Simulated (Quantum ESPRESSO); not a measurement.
# The valence band of RbClO3 as photoemission sees it, part 7 of 14

Wanted: projected DOS of RbClO3, weighted into photoemission and X-ray emission spectra, at several levels of theory.

Quantum ESPRESSO 7.5; DFT, PBEsol, plane waves, ultrasoft GBRV pseudopotentials, scalar-relativistic (the session's first sound run).

So far. Step 5 (The base run: bands): On this path the gap is direct, 5.37 eV, with the valence top at T and the conduction bottom at T. Step 6 (With spin–orbit coupling: self-consistent run): The run ends at a pressure of 2.12 GPa, with forces up to 1.1 eV/Å.

## (8) Projected DOS and spectra

Level of this step: DFT, PBEsol, plane waves, norm-conserving PseudoDojo pseudopotentials, with spin-orbit coupling (Quantum ESPRESSO).

projwfc.x splits the states by atom and shell, which the spectra need, since each shell has its own cross section.

projwfc.in reads:

```
&projwfc
  prefix = 'pes'
  outdir = './tmp'
  filpdos = 'pes'
  ngauss = 0
  degauss = 0.00588
  DeltaE = 0.05
  Emin = -24.02
  Emax = 15.98
/
```

Launch:

```
OMP_NUM_THREADS=1 mpirun -n 4 projwfc.x -nk 4 -in projwfc.in > projwfc.out
```

Log:

```text
[banner, memory and clock lines left out]
Program PROJWFC v.7.5 starts

          URL

     ./tmp/pes.save/

     IMPORTANT: XC functional enforced from input :
     Exchange-correlation= PBESOL
                           (   1   4  10   8   0   0   0)
     Any further DFT definition will be discarded
     Please, verify this is what you really want

     G-vector sticks info

     Gaussian broadening (read from input): ngauss,degauss=   0    0.005880

     Calling projwave ....

  Problem Sizes
  natomwfc =           42
  nbnd     =           62
  nkstot   =          116
  npwx     =         7725
  nkb      =          140

     Atomic states used for projection
     (read from pseudopotential files):

     state #   1: atom   1 (Rb ), wfc  1 (l=0 j=0.5 m_j=-0.5)
     state #   2: atom   1 (Rb ), wfc  1 (l=0 j=0.5 m_j= 0.5)
     state #   3: atom   1 (Rb ), wfc  2 (l=1 j=1.5 m_j=-1.5)
     state #   4: atom   1 (Rb ), wfc  2 (l=1 j=1.5 m_j=-0.5)
     state #   5: atom   1 (Rb ), wfc  2 (l=1 j=1.5 m_j= 0.5)
     state #   6: atom   1 (Rb ), wfc  2 (l=1 j=1.5 m_j= 1.5)
     state #   7: atom   1 (Rb ), wfc  3 (l=1 j=0.5 m_j=-0.5)
     state #   8: atom   1 (Rb ), wfc  3 (l=1 j=0.5 m_j= 0.5)
     state #   9: atom   1 (Rb ), wfc  4 (l=0 j=0.5 m_j=-0.5)
     state #  10: atom   1 (Rb ), wfc  4 (l=0 j=0.5 m_j= 0.5)
     state #  11: atom   2 (Cl ), wfc  1 (l=0 j=0.5 m_j=-0.5)
     state #  12: atom   2 (Cl ), wfc  1 (l=0 j=0.5 m_j= 0.5)
     state #  13: atom   2 (Cl ), wfc  2 (l=1 j=1.5 m_j=-1.5)
     state #  14: atom   2 (Cl ), wfc  2 (l=1 j=1.5 m_j=-0.5)
     state #  15: atom   2 (Cl ), wfc  2 (l=1 j=1.5 m_j= 0.5)
     state #  16: atom   2 (Cl ), wfc  2 (l=1 j=1.5 m_j= 1.5)
     state #  17: atom   2 (Cl ), wfc  3 (l=1 j=0.5 m_j=-0.5)
     state #  18: atom   2 (Cl ), wfc  3 (l=1 j=0.5 m_j= 0.5)
     state #  19: atom   3 (O  ), wfc  1 (l=0 j=0.5 m_j=-0.5)
     state #  20: atom   3 (O  ), wfc  1 (l=0 j=0.5 m_j= 0.5)
     state #  21: atom   3 (O  ), wfc  2 (l=1 j=1.5 m_j=-1.5)
     state #  22: atom   3 (O  ), wfc  2 (l=1 j=1.5 m_j=-0.5)
     state #  23: atom   3 (O  ), wfc  2 (l=1 j=1.5 m_j= 0.5)
     state #  24: atom   3 (O  ), wfc  2 (l=1 j=1.5 m_j= 1.5)
     state #  25: atom   3 (O  ), wfc  3 (l=1 j=0.5 m_j=-0.5)
     state #  26: atom   3 (O  ), wfc  3 (l=1 j=0.5 m_j= 0.5)
     state #  27: atom   4 (O  ), wfc  1 (l=0 j=0.5 m_j=-0.5)
     state #  28: atom   4 (O  ), wfc  1 (l=0 j=0.5 m_j= 0.5)
     state #  29: atom   4 (O  ), wfc  2 (l=1 j=1.5 m_j=-1.5)
     state #  30: atom   4 (O  ), wfc  2 (l=1 j=1.5 m_j=-0.5)
     state #  31: atom   4 (O  ), wfc  2 (l=1 j=1.5 m_j= 0.5)
     state #  32: atom   4 (O  ), wfc  2 (l=1 j=1.5 m_j= 1.5)
     state #  33: atom   4 (O  ), wfc  3 (l=1 j=0.5 m_j=-0.5)
     state #  34: atom   4 (O  ), wfc  3 (l=1 j=0.5 m_j= 0.5)
     state #  35: atom   5 (O  ), wfc  1 (l=0 j=0.5 m_j=-0.5)
     state #  36: atom   5 (O  ), wfc  1 (l=0 j=0.5 m_j= 0.5)
     state #  37: atom   5 (O  ), wfc  2 (l=1 j=1.5 m_j=-1.5)
     state #  38: atom   5 (O  ), wfc  2 (l=1 j=1.5 m_j=-0.5)
     state #  39: atom   5 (O  ), wfc  2 (l=1 j=1.5 m_j= 0.5)
     state #  40: atom   5 (O  ), wfc  2 (l=1 j=1.5 m_j= 1.5)
     state #  41: atom   5 (O  ), wfc  3 (l=1 j=0.5 m_j=-0.5)
     state #  42: atom   5 (O  ), wfc  3 (l=1 j=0.5 m_j= 0.5)

 k =   0.0000000000  0.0000000000  0.0000000000
==== e(   1) =   -21.58292 eV ====
     psi = 0.169*[#  11]+0.169*[#  12]+0.067*[#   9]+0.067*[#  10]+0.049*[#   1]
          +0.049*[#   2]+0.046*[#  19]+0.046*[#  20]+0.046*[#  27]+0.046*[#  28]
          +0.046*[#  35]+0.046*[#  36]+0.009*[#  21]+0.009*[#  24]+0.009*[#  29]
          +0.009*[#  32]+0.009*[#  37]+0.009*[#  40]+0.009*[#  14]+0.009*[#  15]
          +0.007*[#  25]+0.007*[#  26]+0.007*[#  33]+0.007*[#  34]+0.007*[#  41]
          +0.007*[#  42]+0.004*[#  17]+0.004*[#  18]+0.004*[#  22]+0.004*[#  23]
          +0.004*[#  30]+0.004*[#  31]+0.004*[#  38]+0.004*[#  39]
    |psi|^2 = 0.994
==== e(   2) =   -21.58292 eV ====
     psi = 0.169*[#  11]+0.169*[#  12]+0.067*[#   9]+0.067*[#  10]+0.049*[#   1]
          +0.049*[#   2]+0.046*[#  19]+0.046*[#  20]+0.046*[#  27]+0.046*[#  28]
          +0.046*[#  35]+0.046*[#  36]+0.009*[#  21]+0.009*[#  24]+0.009*[#  29]
          +0.009*[#  32]+0.009*[#  37]+0.009*[#  40]+0.009*[#  14]+0.009*[#  15]
          +0.007*[#  25]+0.007*[#  26]+0.007*[#  33]+0.007*[#  34]+0.007*[#  41]
          +0.007*[#  42]+0.004*[#  17]+0.004*[#  18]+0.004*[#  22]+0.004*[#  23]
          +0.004*[#  30]+0.004*[#  31]+0.004*[#  38]+0.004*[#  39]
    |psi|^2 = 0.994
==== e(   3) =   -21.04865 eV ====
     psi = 0.438*[#   1]+0.438*[#   2]+0.028*[#  11]+0.028*[#  12]+0.007*[#  19]
          +0.007*[#  20]+0.007*[#  27]+0.007*[#  28]+0.007*[#  35]+0.007*[#  36]
          +0.002*[#  21]+0.002*[#  24]+0.002*[#  29]+0.002*[#  32]+0.002*[#  37]
          +0.002*[#  40]+0.001*[#  25]+0.001*[#  26]+0.001*[#  33]+0.001*[#  34]
          +0.001*[#  41]+0.001*[#  42]
    |psi|^2 = 0.999
==== e(   4) =   -21.04865 eV ====
     psi = 0.438*[#   1]+0.438*[#   2]+0.028*[#  11]+0.028*[#  12]+0.007*[#  19]
          +0.007*[#  20]+0.007*[#  27]+0.007*[#  28]+0.007*[#  35]+0.007*[#  36]
          +0.002*[#  21]+0.002*[#  24]+0.002*[#  29]+0.002*[#  32]+0.002*[#  37]
          +0.002*[#  40]+0.001*[#  25]+0.001*[#  26]+0.001*[#  33]+0.001*[#  34]
          +0.001*[#  41]+0.001*[#  42]
    |psi|^2 = 0.999
==== e(   5) =   -16.12348 eV ====
     psi = 0.114*[#  19]+0.114*[#  20]+0.114*[#  27]+0.114*[#  28]+0.114*[#  35]
[...]
+0.002*[#  39]+0.002*[#  41]+0.002*[#  42]
    |psi|^2 = 0.985
==== e(   6) =   -16.12348 eV ====
     psi = 0.114*[#  19]+0.114*[#  20]+0.114*[#  27]+0.114*[#  28]+0.114*[#  35]
[...]
+0.002*[#  39]+0.002*[#  41]+0.002*[#  42]
    |psi|^2 = 0.985
==== e(   7) =   -16.10515 eV ====
     psi = 0.122*[#  13]+0.122*[#  16]+0.114*[#  19]+0.114*[#  20]+0.114*[#  27]
[...]
+0.002*[#  40]
    |psi|^2 = 0.985
==== e(   8) =   -16.10515 eV ====
     psi = 0.122*[#  13]+0.122*[#  16]+0.114*[#  19]+0.114*[#  20]+0.114*[#  27]
[...]
+0.002*[#  40]
    |psi|^2 = 0.985
==== e(   9) =    -7.16581 eV ====
     psi = 0.136*[#  11]+0.136*[#  12]+0.072*[#  19]+0.072*[#  20]+0.072*[#  27]
[...]
+0.009*[#  38]+0.009*[#  39]+0.001*[#   1]+0.001*[#   2]
    |psi|^2 = 0.998
==== e(  10) =    -7.16581 eV ====
     psi = 0.136*[#  11]+0.136*[#  12]+0.072*[#  19]+0.072*[#  20]+0.072*[#  27]
[...]
+0.009*[#  38]+0.009*[#  39]+0.001*[#   1]+0.001*[#   2]
    |psi|^2 = 0.998
==== e(  11) =    -5.82146 eV ====
[...]
+0.001*[#   4]+0.001*[#   5]
[...]
+0.001*[#   4]+0.001*[#   5]
[...]
+0.002*[#   5]
[...]
+0.002*[#   5]
[...]
+0.006*[#   3]+0.006*[#   6]
[...]
+0.006*[#   3]+0.006*[#   6]
[...]
+0.002*[#  37]+0.002*[#  40]
[...]
+0.002*[#  37]+0.002*[#  40]
[...]
+0.001*[#  11]+0.001*[#  12]
[...]
+0.001*[#  11]+0.001*[#  12]
[...]
+0.001*[#  29]+0.001*[#  32]+0.001*[#  37]+0.001*[#  40]
[...]
+0.001*[#  29]+0.001*[#  32]+0.001*[#  37]+0.001*[#  40]
[...]
+0.005*[#  34]+0.005*[#  41]+0.005*[#  42]
[...]
+0.005*[#  34]+0.005*[#  41]+0.005*[#  42]
[...]
psi = 0.003*[#  17]+0.003*[#  18]
[...]
psi = 0.003*[#  17]+0.003*[#  18]
[...]
+0.001*[#  33]+0.001*[#  34]+0.001*[#  41]+0.001*[#  42]
[...]
+0.001*[#  33]+0.001*[#  34]+0.001*[#  41]+0.001*[#  42]
[...]
+0.010*[#  39]
[...]
+0.010*[#  39]
[...]
psi = 0.003*[#  13]+0.003*[#  16]
[...]
psi = 0.003*[#  13]+0.003*[#  16]
[...]
+0.001*[#  31]+0.001*[#  38]+0.001*[#  39]
[...]
+0.001*[#  31]+0.001*[#  38]+0.001*[#  39]
[...]
+0.001*[#  27]+0.001*[#  28]+0.001*[#  35]+0.001*[#  36]
[...]
+0.001*[#  27]+0.001*[#  28]+0.001*[#  35]+0.001*[#  36]
[...]
+0.002*[#  39]
[...]
+0.002*[#  39]
[...]
+0.002*[#  40]+0.001*[#  14]+0.001*[#  15]
[...]
+0.002*[#  40]+0.001*[#  14]+0.001*[#  15]
[...]
+0.001*[#  38]+0.001*[#  39]+0.001*[#  17]+0.001*[#  18]
[...]
+0.001*[#  38]+0.001*[#  39]+0.001*[#  17]+0.001*[#  18]
[...]
k =   0.0000000000 -0.0843263377  0.0544342529
[...]
+0.005*[#  30]+0.005*[#  31]+0.005*[#  38]+0.005*[#  39]
[...]
+0.005*[#  38]+0.005*[#  39]+0.004*[#  17]+0.004*[#  18]
[...]
+0.001*[#  41]+0.001*[#  42]
[...]
+0.001*[#  41]+0.001*[#  42]+0.001*[#  14]+0.001*[#  15]
[...]
+0.001*[#   2]
[...]
+0.001*[#   2]
[...]
+0.001*[#  39]
[...]
+0.001*[#  35]+0.001*[#  36]
[...]
+0.003*[#   8]
[...]
+0.001*[#   8]
[...]
+0.002*[#  14]+0.002*[#  15]+0.002*[#   4]+0.002*[#   5]
[...]
+0.002*[#  12]
[...]
+0.001*[#   7]+0.001*[#   8]
[...]
+0.005*[#   3]+0.005*[#   6]
[...]
psi = 0.001*[#  13]+0.001*[#  16]
[...]
psi = 0.001*[#  13]+0.001*[#  16]
[...]
k =   0.0000000000 -0.1686526754  0.1088685058
[...]
psi = 0.003*[#   9]+0.003*[#  10]
[...]
psi = 0.003*[#   9]+0.003*[#  10]
[...]
k =   0.0000000000 -0.2529790131  0.1633027587
[...]
+0.001*[#  35]+0.001*[#  36]+0.001*[#  41]+0.001*[#  42]
[...]
+0.001*[#  37]+0.001*[#  40]
[...]
+0.009*[#   3]+0.009*[#   6]+0.002*[#   4]+0.002*[#   5]
[...]
+0.060*[#
[... cut ...]
34]+0.032*[#  41]+0.032*[#  42]+0.025*[#  21]+0.025*[#  24]
[...]
+0.006*[#   3]+0.006*[#   6]+0.005*[#   7]+0.005*[#   8]
[...]
+0.002*[#   8]
[...]
+0.002*[#   5]
[...]
+0.004*[#   8]+0.001*[#  17]+0.001*[#  18]
[...]
+0.002*[#  16]
[...]
+0.002*[#  16]
[...]
+0.002*[#  10]
[...]
+0.004*[#  17]+0.004*[#  18]+0.002*[#  14]+0.002*[#  15]
[...]
+0.004*[#  17]+0.004*[#  18]+0.001*[#  14]+0.001*[#  15]
[...]
+0.023*[#  31]+0.023*[#  38]+0.023*[#  39]
[...]
+0.035*[#  31]+0.035*[#  38]+0.035*[#  39]
[...]
+0.001*[#  10]
[...]
+0.002*[#   5]+0.001*[#   9]+0.001*[#  10]
[...]
+0.007*[#   9]+0.007*[#  10]
[...]
+0.007*[#   9]+0.007*[#  10]
[...]
+0.006*[#   9]+0.006*[#  10]
[...]
+0.006*[#   9]+0.006*[#  10]
[...]
+0.002*[#  42]
[...]
+0.002*[#  39]
[...]
+0.001*[#  15]+0.001*[#  17]+0.001*[#  18]
[...]
+0.001*[#  34]+0.001*[#  41]+0.001*[#  42]
[...]
+0.001*[#  11]+0.001*[#  12]
[...]
+0.001*[#  31]+0.001*[#  38]+0.001*[#  39]
[...]
+0.001*[#  38]+0.001*[#  39]
[...]
psi = 0.010*[#   9]+0.010*[#  10]+0.003*[#  14]+0.003*[#  15]
[...]
psi = 0.001*[#  13]+0.001*[#  16]+0.001*[#  17]+0.001*[#  18]
[...]
psi = 0.067*[#   9]+0.067*[#  10]+0.007*[#  14]+0.007*[#  15]+0.005*[#   1]
[...]
psi = 0.069*[#   9]+0.069*[#  10]+0.006*[#  17]+0.006*[#  18]+0.005*[#   1]
[...]
psi = 0.025*[#   9]+0.025*[#  10]+0.002*[#   1]+0.002*[#   2]+0.002*[#  25]
[...]
+0.001*[#  37]+0.001*[#  38]+0.001*[#  39]+0.001*[#  40]
[...]
psi = 0.023*[#   9]+0.023*[#  10]+0.002*[#   1]+0.002*[#   2]+0.002*[#  22]
          +0.002*[#  23]+0.002*[#  30]+0.002*[#  31]+0.002*[#  38]+0.002*[#  39]
          +0.001*[#  11]+0.001*[#  12]+0.001*[#  21]+0.001*[#  24]+0.001*[#  29]
          +0.001*[#  32]+0.001*[#  37]+0.001*[#  40]
    |psi|^2 = 0.078
==== e(  55) =    15.80931 eV ====
     psi = 0.001*[#   9]+0.001*[#  10]
    |psi|^2 = 0.010
==== e(  56) =    15.82518 eV ====
     psi = 0.003*[#   9]+0.003*[#  10]
    |psi|^2 = 0.017
==== e(  57) =    16.04884 eV ====

    |psi|^2 = 0.003
==== e(  58) =    16.05521 eV ====

    |psi|^2 = 0.003
==== e(  59) =    16.28393 eV ====
     psi = 0.009*[#   9]+0.009*[#  10]+0.006*[#  14]+0.006*[#  15]+0.003*[#  11]
          +0.003*[#  12]+0.002*[#  17]+0.002*[#  18]+0.002*[#  25]+0.002*[#  26]
          +0.002*[#  33]+0.002*[#  34]+0.002*[#  41]+0.002*[#  42]
    |psi|^2 = 0.062
==== e(  60) =    16.30404 eV ====
     psi = 0.009*[#   9]+0.009*[#  10]+0.005*[#  14]+0.005*[#  15]+0.004*[#  17]
          +0.004*[#  18]+0.004*[#  11]+0.004*[#  12]+0.002*[#  22]+0.002*[#  23]
          +0.002*[#  30]+0.002*[#  31]+0.002*[#  38]+0.002*[#  39]
    |psi|^2 = 0.066
==== e(  61) =    18.39879 eV ====
     psi = 0.004*[#  21]+0.004*[#  24]+0.004*[#  29]+0.004*[#  32]+0.004*[#  37]
          +0.004*[#  40]+0.002*[#  25]+0.002*[#  26]+0.002*[#  33]+0.002*[#  34]
          +0.002*[#  41]+0.002*[#  42]+0.002*[#  13]+0.002*[#  16]+0.002*[#  22]
          +0.002*[#  23]+0.002*[#  30]+0.002*[#  31]+0.002*[#  38]+0.002*[#  39]
          +0.001*[#  17]+0.001*[#  18]
    |psi|^2 = 0.057
==== e(  62) =    18.40127 eV ====
     psi = 0.004*[#  21]+0.004*[#  24]+0.004*[#  29]+0.004*[#  32]+0.004*[#  37]
          +0.004*[#  40]+0.003*[#  25]+0.003*[#  26]+0.003*[#  33]+0.003*[#  34]
```

Run time: 4.4 s. Hardware: 4 MPI ranks of AMD EPYC 9R14 (Zen 4), shared host.

Numbers from this step:

```
gap from the DOS mesh                          : 5.33 eV
share of occupied states in no projected shell : 0.0152 of the occupied states in the window
```

Simulated valence spectra by photon energy, shown to 13 eV, since a deeper line would dwarf them at some energies; the 100 % can be that line's tail at the edge; this run's widths, added to any smearing of the DOS itself: Gaussian 0.45 eV, Lorentzian 0.1 eV. Table of intensity by binding energy, zero at the valence-band maximum; values in % of the maximum within 13 eV:

| binding energy (eV) | 21.2 eV | 60 eV | 1486.7 eV | 8047.8 eV |
| --- | --- | --- | --- | --- |
| -1.0 | 0.814 | 0.792 | 0.101 | 0.0816 |
| -0.5 | 2.17 | 2.06 | 0.273 | 0.230 |
| 0.0 | 28.0 | 25.7 | 3.98 | 3.58 |
| 0.5 | 84.9 | 83.1 | 7.00 | 5.07 |
| 1.0 | 23.7 | 23.7 | 1.24 | 0.517 |
| 1.5 | 97.7 | 97.6 | 4.44 | 1.22 |
| 2.0 | 24.0 | 24.1 | 1.15 | 0.390 |
| 2.5 | 30.0 | 30.5 | 1.27 | 0.340 |
| 3.0 | 87.4 | 89.0 | 3.58 | 0.958 |
| 3.5 | 9.93 | 10.1 | 0.521 | 0.219 |
| 4.0 | 1.49 | 1.51 | 0.214 | 0.152 |
| 4.5 | 0.911 | 0.911 | 0.245 | 0.189 |
| 5.0 | 0.905 | 0.880 | 0.349 | 0.268 |
| 5.5 | 1.65 | 1.52 | 0.671 | 0.479 |
| 6.0 | 19.6 | 17.0 | 6.07 | 3.55 |
| 6.5 | 74.5 | 63.2 | 23.6 | 13.9 |
| 7.0 | 41.4 | 42.1 | 21.5 | 14.3 |
| 7.5 | - | 6.31 | 8.71 | 7.79 |
| 8.0 | - | 13.6 | 86.3 | 86.3 |
| 8.5 | - | 6.81 | 39.6 | 39.5 |
| 9.0 | - | 7.37 | 54.2 | 54.4 |
| 9.5 | - | 1.17 | 5.78 | 5.77 |
| 10.0 | - | 2.30 | 3.34 | 3.24 |
| 10.5 | - | 21.5 | 25.7 | 24.6 |
| 11.0 | - | 9.11 | 10.7 | 10.1 |
| 11.5 | - | 0.634 | 0.816 | 0.779 |
| 12.0 | - | 0.255 | 0.347 | 0.336 |
| 12.5 | - | 0.166 | 0.226 | 0.221 |

Spectra as before, but with a recipe of its own (widths, and in some runs the light), which changes peak heights and what is resolved: Gaussian 0.45 eV, Lorentzian 0.1 eV plus 0 times the binding energy, unpolarised light, analyser at 90°, Fermi edge at 77 K; some photon energies differ too.

The two runs compared:

| quantity | this run | base run | difference |
| --- | --- | --- | --- |
| gap from the DOS mesh (eV) | 5.33 | 5.37 | -0.0400 |

One result that differs is the gap from the DOS mesh, 5.33 eV against 5.37 eV.

(Continued in part 8 of 14.)

[Logs are printed without paths, hosts, clocks, repeated set-up lines and the standing remarks that a program may print on its own settings, such as how far it seeks lower states.]

[Hosts, paths, dates, database ids (printed as entryN), source tags and the programs' standing remarks are cut or masked in the printed files.]

[Maps of the electrostatic potential energy from the unnamed code leave out the sawtooth potential of an applied field or a dipole correction, so their vacuum need not be flat; work functions include it.]

[Peak lists hold at most the 14 tallest peaks of each spectrum; further lines can be left out.]
